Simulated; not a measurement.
## Cd_S in CdS (F-43m), charge −2

Wanted: the geometry of Cd_S at charge −2 in CdS (F-43m), and the states that it brings. We take a cell of 54 host atoms with 1 S taken out and 1 Cd put in.

Program: an electronic-structure code. Level of theory: plane-wave PAW DFT, r2SCAN and PBEsol; relaxation and single points of a defect supercell at fixed charge in a uniform background. Results are calculated unless marked as measured.

This is a report of a sequence of runs, with most program output left out.

### Step 1. Set-up

The cell holds 54 atoms: 28 Cd and 26 S. Its edges and angles: a = 12.471 Å, b = 12.471 Å, c = 12.471 Å, α = 60.0°, β = 60.0°, γ = 60.0°. It derives from CdS (space group F-43m). Nearest the centre at fractional (0.250, 0.583, 0.583): Cd10 at 0.00 Å, Cd35 at 2.55 Å, Cd17 at 2.55 Å, Cd29 at 2.55 Å, Cd33 at 2.55 Å, S12 at 4.16 Å, S16 at 4.16 Å, S26 at 4.16 Å. The cell carries charge −2.

Known beforehand: the electronic dielectric constant, 6.49, and the static one, 10.34, computed on the host (DFPT, PBEsol, on the r2SCAN cell), and a cell off the functional's own equilibrium shifts the ionic part.

The cell's shortest repeat is 12.5 Å.

### Step 2. Relaxation, r2SCAN

Random displacements of about 0.05 Å break the site symmetry at the start, so that the relaxation can reach a distorted minimum if there is one. Forces are taken at one point at (¼, ¼, ¼). The cell holds 2 electrons more than the neutral one, with a uniform background that keeps it neutral on the whole.

A first try with fixed occupations did not converge (60 cycles in all, 3.3 s). This run has a Fermi–Dirac width of 0.01 eV.

File qm2.relax_smeared/input.yaml:

```yaml
crystal:
  lattice:
    - [0.0, 8.81802968, 8.81802968]
    - [8.81802968, 0.0, 8.81802968]
    - [8.81802968, 8.81802968, 0.0]
  atoms:
    - { symbol: Cd, position: [0.0, 0.0, 0.0] }
    - { symbol: S, position: [0.25, 0.25, 0.25] }
    - { symbol: Cd, position: [0.0, 0.0, 0.33333333] }
    - { symbol: S, position: [0.25, 0.25, 0.58333333] }
    - { symbol: Cd, position: [0.0, 0.0, 0.66666667] }
    - { symbol: S, position: [0.25, 0.25, 0.91666667] }
    - { symbol: Cd, position: [0.0, 0.33333333, 0.0] }
    - { symbol: S, position: [0.25, 0.58333333, 0.25] }
    - { symbol: Cd, position: [0.0, 0.33333333, 0.33333333] }
    - { symbol: Cd, position: [0.25, 0.58333333, 0.58333333] }
    - { symbol: Cd, position: [0.0, 0.33333333, 0.66666667] }
    - { symbol: S, position: [0.25, 0.58333333, 0.91666667] }
    - { symbol: Cd, position: [0.0, 0.66666667, 0.0] }
    - { symbol: S, position: [0.25, 0.91666667, 0.25] }
    - { symbol: Cd, position: [0.0, 0.66666667, 0.33333333] }
    - { symbol: S, position: [0.25, 0.91666667, 0.58333333] }
    - { symbol: Cd, position: [0.0, 0.66666667, 0.66666667] }
    - { symbol: S, position: [0.25, 0.91666667, 0.91666667] }
    - { symbol: Cd, position: [0.33333333, 0.0, 0.0] }
    - { symbol: S, position: [0.58333333, 0.25, 0.25] }
    - { symbol: Cd, position: [0.33333333, 0.0, 0.33333333] }
    - { symbol: S, position: [0.58333333, 0.25, 0.58333333] }
    - { symbol: Cd, position: [0.33333333, 0.0, 0.66666667] }
    - { symbol: S, position: [0.58333333, 0.25, 0.91666667] }
    - { symbol: Cd, position: [0.33333333, 0.33333333, 0.0] }
    - { symbol: S, position: [0.58333333, 0.58333333, 0.25] }
    - { symbol: Cd, position: [0.33333333, 0.33333333, 0.33333333] }
    - { symbol: S, position: [0.58333333, 0.58333333, 0.58333333] }
    - { symbol: Cd, position: [0.33333333, 0.33333333, 0.66666667] }
    - { symbol: S, position: [0.58333333, 0.58333333, 0.91666667] }
    - { symbol: Cd, position: [0.33333333, 0.66666667, 0.0] }
    - { symbol: S, position: [0.58333333, 0.91666667, 0.25] }
    - { symbol: Cd, position: [0.33333333, 0.66666667, 0.33333333] }
    - { symbol: S, position: [0.58333333, 0.91666667, 0.58333333] }
    - { symbol: Cd, position: [0.33333333, 0.66666667, 0.66666667] }
    - { symbol: S, position: [0.58333333, 0.91666667, 0.91666667] }
    - { symbol: Cd, position: [0.66666667, 0.0, 0.0] }
    - { symbol: S, position: [0.91666667, 0.25, 0.25] }
    - { symbol: Cd, position: [0.66666667, 0.0, 0.33333333] }
    - { symbol: S, position: [0.91666667, 0.25, 0.58333333] }
    - { symbol: Cd, position: [0.66666667, 0.0, 0.66666667] }
    - { symbol: S, position: [0.91666667, 0.25, 0.91666667] }
    - { symbol: Cd, position: [0.66666667, 0.33333333, 0.0] }
    - { symbol: S, position: [0.91666667, 0.58333333, 0.25] }
    - { symbol: Cd, position: [0.66666667, 0.33333333, 0.33333333] }
    - { symbol: S, position: [0.91666667, 0.58333333, 0.58333333] }
    - { symbol: Cd, position: [0.66666667, 0.33333333, 0.66666667] }
    - { symbol: S, position: [0.91666667, 0.58333333, 0.91666667] }
    - { symbol: Cd, position: [0.66666667, 0.66666667, 0.0] }
    - { symbol: S, position: [0.91666667, 0.91666667, 0.25] }
    - { symbol: Cd, position: [0.66666667, 0.66666667, 0.33333333] }
    - { symbol: S, position: [0.91666667, 0.91666667, 0.58333333] }
    - { symbol: Cd, position: [0.66666667, 0.66666667, 0.66666667] }
    - { symbol: S, position: [0.91666667, 0.91666667, 0.91666667] }
  host:
    repeats: [3, 3, 3]
    atoms:
      - { symbol: Cd, position: [0.0, 0.0, 0.0] }
      - { symbol: S, position: [0.75, 0.75, 0.75] }
total_charge: -2
basis:
  ecutwfc: 500
  xc_grid: 2
hamiltonian:
  xc: r2scan
  pseudopotentials: { kind: paw, paw: { folder: soft_1 } }
kpoints:
  mp_grid: { grid: [1, 1, 1], shift: [0.25, 0.25, 0.25] }
scf:
  occupations: { method: fermi_dirac, width: 0.01 }
  max_iter: 60
output:
  forces: true
  charged_corrections:
    epsilon: 6.49
    static_epsilon: 10.34
    defect_position: [0.25, 0.583333, 0.583333]
relax:
  f_tol: 0.02
  max_steps: 80
  random_displacement: { amplitude: 0.05, seed: 1303 }
checkpoint:
  write: "../qm2.relax_smeared.run"
  compress: false
  write_wavefunctions: true
  write_every: 100000
```

On the command line:

```sh
$ dft run input.yaml --threads 32 --pin off --max-ram 56524MiB --backend cuda --events-out ev --progress --plain --runs-dir out --max-vram 78GiB
```

The job ended after 20 s (1 × NVIDIA GB200 with 32 threads of Arm Neoverse V2, shared host; peak memory 2.2 GiB).

Step by step:

| step | energy less that of the first step (eV) | largest force component (eV/Å) |
| --- | --- | --- |
| 1 | 0.0000 | 1.0718 |
| 2 | -0.8351 | 0.2079 |
| 3 | -0.9330 | 0.1995 |
| 4 | -1.0800 | 0.3806 |
| 5 | -1.2314 | 0.4016 |
| 6 | -1.4096 | 0.2464 |
| 7 | -1.4993 | 0.1200 |
| 8 | -1.4683 | 0.1590 |
| 9 | -1.5120 | 0.0450 |
| 10 | -1.5148 | 0.0231 |
| 11 | -1.5159 | 0.0200 |
| 12 | -1.5188 | 0.0434 |
| 13 | -1.5125 | 0.1319 |
| 14 | -1.5243 | 0.0480 |
| 15 | -1.5251 | 0.0571 |
| 16 | -1.5132 | 0.1700 |
| 17 | -1.5271 | 0.0464 |
| 18 | -1.5219 | 0.0996 |
| 19 | -1.5281 | 0.0290 |
| 20 | -1.5276 | 0.0320 |
| 21 | -1.5286 | 0.0035 |

Relaxation steps 8, 13, 16, 18, 20 were tried and not accepted.

The atoms that moved most (Å, from the sites as typed, ahead of the random displacement, the mean shift of all atoms taken out):

| atom | dx | dy | dz | length |
| --- | --- | --- | --- | --- |
| Cd17 | -0.393 | 0.358 | -0.535 | 0.754 |
| Cd29 | 0.352 | -0.388 | -0.527 | 0.743 |
| Cd35 | -0.047 | -0.046 | 0.522 | 0.526 |
| Cd33 | 0.025 | 0.025 | 0.522 | 0.523 |
| S52 | -0.215 | 0.191 | -0.278 | 0.400 |
| S22 | 0.191 | -0.215 | -0.277 | 0.399 |
| Cd11 | -0.128 | -0.126 | -0.258 | 0.314 |
| S40 | -0.108 | -0.107 | -0.250 | 0.292 |

The largest force component ends at 0.0035 eV/Å, within the tolerance of 0.02 eV/Å. The energy fell by 1.53 eV, counted from the randomly displaced start.

Neighbours of Cd10 at the end:

| atom | distance (Å) |
| --- | --- |
| Cd35 | 2.673 |
| Cd33 | 2.693 |
| Cd17 | 2.720 |
| Cd29 | 2.722 |
| S52 | 3.900 |
| S22 | 3.907 |
| S8 | 3.943 |
| S12 | 3.999 |

### Step 3. Single point on the relaxed structure

The relaxed structure is kept and the sampling changed to a 2×2×2 shifted mesh. This run also reports how far each state near the gap is spread.

The sampling is now a 2×2×2 shifted mesh.

File qm2.point/input.yaml:

```yaml
crystal:
  checkpoint: "../qm2.relax_smeared.run"
  host: checkpoint
total_charge: -2
basis:
  ecutwfc: 500
  xc_grid: 2
hamiltonian:
  xc: r2scan
  pseudopotentials: { kind: paw, paw: { folder: soft_1 } }
kpoints:
  mp_grid: { grid: [2, 2, 2], shift: [0.5, 0.5, 0.5] }
scf:
  occupations: { method: fermi_dirac, width: 0.01 }
  max_iter: 60
output:
  forces: true
  eigenvalues: true
  charged_corrections:
    epsilon: 6.49
    static_epsilon: 10.34
    defect_position: [0.25, 0.583333, 0.583333]
  eigenstates: { localisation: true }
  populations: true
checkpoint:
  read: "../qm2.relax_smeared.run"
  write: "../qm2.point.run"
  compress: false
  write_wavefunctions: false
  write_every: 100000
```

It took 4.4 s on 1 × NVIDIA GB200 with 32 threads; peak memory 2.9 GiB; 45 s of CPU time.

Under r2SCAN at a 2×2×2 shifted mesh the largest force component on this structure is 0.33 eV/Å, so it isn't at rest in these settings.

States next to the filling edge at the first k-point, on the run's own zero (eigenstates.tsv). The participation number counts the atoms that a state is spread over, of 54; bands count from 0.

| spin | band | energy (eV) | occupation | participation | largest share on | share |
| --- | --- | --- | --- | --- | --- | --- |
| both | 353 | 6.016 | 2.00 | 31.0 | S38 | 0.06 |
| both | 354 | 6.063 | 2.00 | 33.1 | Cd10 | 0.07 |
| both | 355 | 6.284 | 2.00 | 34.8 | S52 | 0.04 |
| both | 356 | 6.284 | 2.00 | 34.7 | S40 | 0.04 |
| both | 357 | 8.004 | 2.00 | 12.2 | Cd10 | 0.18 |
| both | 358 | 8.487 | 2.00 | 49.3 | Cd10 | 0.04 |
| both | 359 | 9.116 | 0.00 | 13.1 | Cd10 | 0.18 |
| both | 360 | 9.518 | 0.00 | 11.9 | Cd10 | 0.19 |
| both | 361 | 9.701 | 0.00 | 44.1 | Cd43 | 0.04 |
| both | 362 | 9.869 | 0.00 | 35.2 | Cd41 | 0.09 |
| both | 363 | 9.995 | 0.00 | 40.4 | Cd7 | 0.06 |

Under r2SCAN at the first k-point of a 2×2×2 shifted mesh, the highest filled state is spread over 49 of 54 atoms, and the lowest empty one, 0.63 eV above it, is spread over 13 of 54 atoms.

### Step 4. Single point, PBEsol

PBEsol on the same structure is run to see how far the result rests on the functional, though not on the errors that semilocal functionals share.

File qm2.pbesol/input.yaml:

```yaml
crystal:
  checkpoint: "../qm2.relax_smeared.run"
  host: checkpoint
total_charge: -2
basis:
  ecutwfc: 420
  xc_grid: 2
hamiltonian:
  xc: pbesol
  pseudopotentials: { kind: paw, paw: { folder: soft_1 }, xc_functional: pbe }
kpoints:
  mp_grid: { grid: [2, 2, 2], shift: [0.5, 0.5, 0.5] }
scf:
  occupations: { method: fermi_dirac, width: 0.01 }
  max_iter: 60
output:
  forces: true
  eigenvalues: true
  charged_corrections:
    epsilon: 6.49
    static_epsilon: 10.34
    defect_position: [0.25, 0.583333, 0.583333]
checkpoint:
  write: "../qm2.pbesol.run"
  compress: false
  write_wavefunctions: false
  write_every: 100000
```

The job ended after 2.8 s (1 × NVIDIA GB200 with 32 threads; peak memory 1.4 GiB).

Under PBEsol at a 2×2×2 shifted mesh the largest force component on this structure is 0.24 eV/Å, so it isn't at rest in these settings. Filled and empty levels lie 0.17 eV apart.

From the caveats of place-levels on the r2SCAN run of this state at a 2×2×2 shifted mesh, each cut to its opening words:

- charge −2: how wide its charge is, is not read beside other atoms or cores, and a band state would take no correction
- charge −2: a band-filling correction moves a carrier to the host's band edge, which changes its energy by -1.775 eV
- charge −2: its alignment with the host at atomic sites is doubtful: the mean over the far sites moves by +0.0707 eV from their farther parts to their nearer, more than [...]
- charge −2: the host's ions (past the first shell or, of a walk that freed a part, those that it held) aren't shown at rest: they stand up to 0.407 Å off their sites, 0.61 [...]

### Step 5. Outcome

* charge: −2
* total moment: none, the run has no spin polarisation
* energy gained in the first finished relaxation of this state as set up: 1.53 eV, from the randomly displaced start
* largest displacement from the ideal sites (r2SCAN): 0.75 Å
* neighbours of Cd10 (r2SCAN): Cd 2.67, Cd 2.69, Cd 2.72, Cd 2.72, S 3.90, S 3.91, S 3.94 Å
* move of Cd10 off its site: 0.24 Å
* highest filled state at the first k-point: spread over 49 of 54 atoms
* lowest empty state at the first k-point: 0.63 eV above it, spread over 13 of 54 atoms

What this shows: At charge −2 the cell relaxes by 1.53 eV from its start (a figure that depends in part on that start) in its first finished relaxation; after the last one (r2SCAN) atoms stand up to 0.75 Å from the ideal sites; at the first k-point the highest filled state is spread over 49 of 54 atoms and the lowest empty one lies 0.63 eV above it. place-levels (r2SCAN) holds charge −2 at 0 μB (lowest) and 2 μB (0.30 eV over the lowest), and puts (−1/−2) at 1.54 eV (with band filling) (no change of the lowest state) above the valence top, with a gap of 1.54 eV. The energy fell by 1.529 eV from the randomly displaced start; against the sites as typed, Cd17 ends farthest off, by 0.75 Å, once the mean shift is taken out. Under r2SCAN at a 2×2×2 shifted mesh the largest force component on this structure is 0.33 eV/Å, so it isn't at rest in these settings. Against a neutral run at the same places, place-levels reads the difference in charge as wide (2.43 Å where it is widest against the cell, wide from 1.76 Å); the carrier so read can be that of either run. Under r2SCAN at a 2×2×2 shifted mesh, the place-levels run that reads this state adds a band-filling term of -1.77 eV, which it does where it finds carriers beyond a band edge of the host. Fixed occupations did not converge here, and a width of 0.01 eV did. What this leaves open: r2SCAN makes the gap too small and tends to spread out bound carriers; spin–orbit coupling, which can matter with heavy atoms, is left out; force components of up to 0.33 eV/Å remain in a run at the final settings.

[Logs are printed without paths, hosts, clocks, repeated set-up lines and the standing remarks that a program may print on its own settings, such as how far it seeks lower states.]

[Hosts, paths, dates, database ids (printed as entryN), source tags and the programs' standing remarks are cut or masked in the printed files.]

[A defect's name tells the site on which it was built; relaxed atoms can leave that site.]

[For some hosts the program warned that the k-mesh of the response run may be too coarse for force constants and the static dielectric constant; such warnings are not shown here.]
